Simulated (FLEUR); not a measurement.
# Calculated records

### Magnetic state of NaCrO2 from several starts

It takes space group R-3m (No. 166, trigonal). The conventional cell has a = 2.973 Å, b = 2.973 Å, c = 15.965 Å, α = 90.00°, β = 90.00°, γ = 120.00°. Na has 6 O at 2.35 Å nearest. Nearest to Cr lie 6 O at 2.01 Å. Nearest to O lie 3 Cr at 2.01 Å and 3 Na at 2.35 Å. Farther neighbours and most contacts between anions are not listed.

```xyz
8
Lattice="1.4863 0.8581 5.3218 -1.4863 0.8581 5.3218 0.0000 -3.4323 10.6436" Properties=species:S:1:pos:R:3 pbc="T T T"
Na    0.0000    0.0000    7.9827
Na    0.0000   -1.7162   13.3045
Cr    0.0000    0.0000    0.0000
Cr    0.0000   -1.7162    5.3218
O     0.0000    0.0000    4.2659
O     0.0000   -1.7162    9.5877
O     0.0000    0.0000   11.6995
O     0.0000   -1.7162   17.0213
```

```yaml
method: PBEsol with U = 4.4 eV, J = 0.9 eV on Cr d; all-electron FLAPW, Dirac cores, scalar-relativistic bands
program: FLEUR MaX-R8.1
settings_of_one_run: kmax 4.4 1/bohr, gmax 13.2 1/bohr, muffin tin radii Na: 2.8, Cr: 2.37, O: 1.34 bohr, lmax Na: [10, 8], Cr: [8, 6], O: [6, 4], hist occupations, smearing width 0.08 eV, mixer Anderson, mixing 0.05, max iterations 130, stop 0.0001 me/bohr³, collinear spin, 8×8×4 k-mesh, double counting FLL, mesh matched on, starting moments 0 0 3 -3 0 0 0 0 μB
cost: 3 runs, 8.7 min in all on 4 MPI ranks of AMD EPYC 9R45, shared host (the runs of this entry)
notes: Only 3 starts were tried; other patterns of signs, canted and longer-period orders were not.
lowest_state_found: antiferromagnetic (initial antiferro q=(0,0,1/2) +-)
largest_site_spin_moment: 2.78 μB
next_finished_state: antiferromagnetic, 19.8 meV a seeded atom higher
```

The lowest state found is antiferromagnetic, reached from the start antiferro q=(0,0,1/2) +-, with moments up to 2.78 μB. The next finished state costs 20 meV a seeded atom.

[Logs and program files are shortened in this print: banners, set-up blocks, solver, clock and traceback lines can be left out without a mark of their own.]

[Logs are printed without paths, hosts, clocks, repeated set-up lines and the standing remarks that a program may print on its own settings, such as how far it seeks lower states.]

[Hosts, paths, dates, database ids (printed as entryN), source tags and the programs' standing remarks are cut or masked in the printed files.]

[Where a cell is said to come from a database of computed structures, the database is the Materials Project.]
